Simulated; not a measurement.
Entries from a set of simulations; values are calculated unless marked as measured.

## Scripting the levels of Se_F in KAsF6

The cell holds 64 atoms: 8 K, 8 As, 47 F and 1 Se. Cell: a = 9.871 Å, b = 9.871 Å, c = 9.871 Å, α = 98.2°, β = 98.2°, γ = 98.2°. It derives from KAsF6 (space group R-3). Nearest the centre at fractional (0.384, 0.362, 0.539): Se14 at 0.04 Å, As58 at 1.78 Å, F23 at 2.46 Å, F32 at 2.49 Å, F37 at 2.50 Å, F43 at 2.53 Å, K9 at 2.88 Å, F11 at 2.89 Å.

* method: plane-wave PAW DFT, PBEsol; Python script: charge states of a defect supercell, host, and levels with image-charge correction and alignment
* program: unnamed code
* settings: 1x1x1 shifted 0.25 0.25 0.25 k-mesh, twin task dl-f73b23678e462611
* cost: 1 run, 11 min in all on 4 threads of Arm Neoverse V2, shared host (the runs of this entry)
* notes: Only the listed charges were run, so further levels can’t show. What this leaves open: one k-point off the zone centre stands for the whole zone; PBEsol makes the gap too small and tends to spread out bound carriers; where a gas molecule sets a chemical potential or the host’s formation energy, its binding is uncorrected.
* gap of the host: 5.31 eV
* level (0/minus 1): 4.07 eV from the valence top

Between neighbouring charges the script places (0/−1) at 4.07 eV above the valence top, in a gap of 5.31 eV. The image-charge corrections reach 0.09 eV. It also warns that far atoms have moved.

[Hosts, paths, dates, database ids (printed as entryN), source tags and the programs' standing remarks are cut or masked in the printed files.]
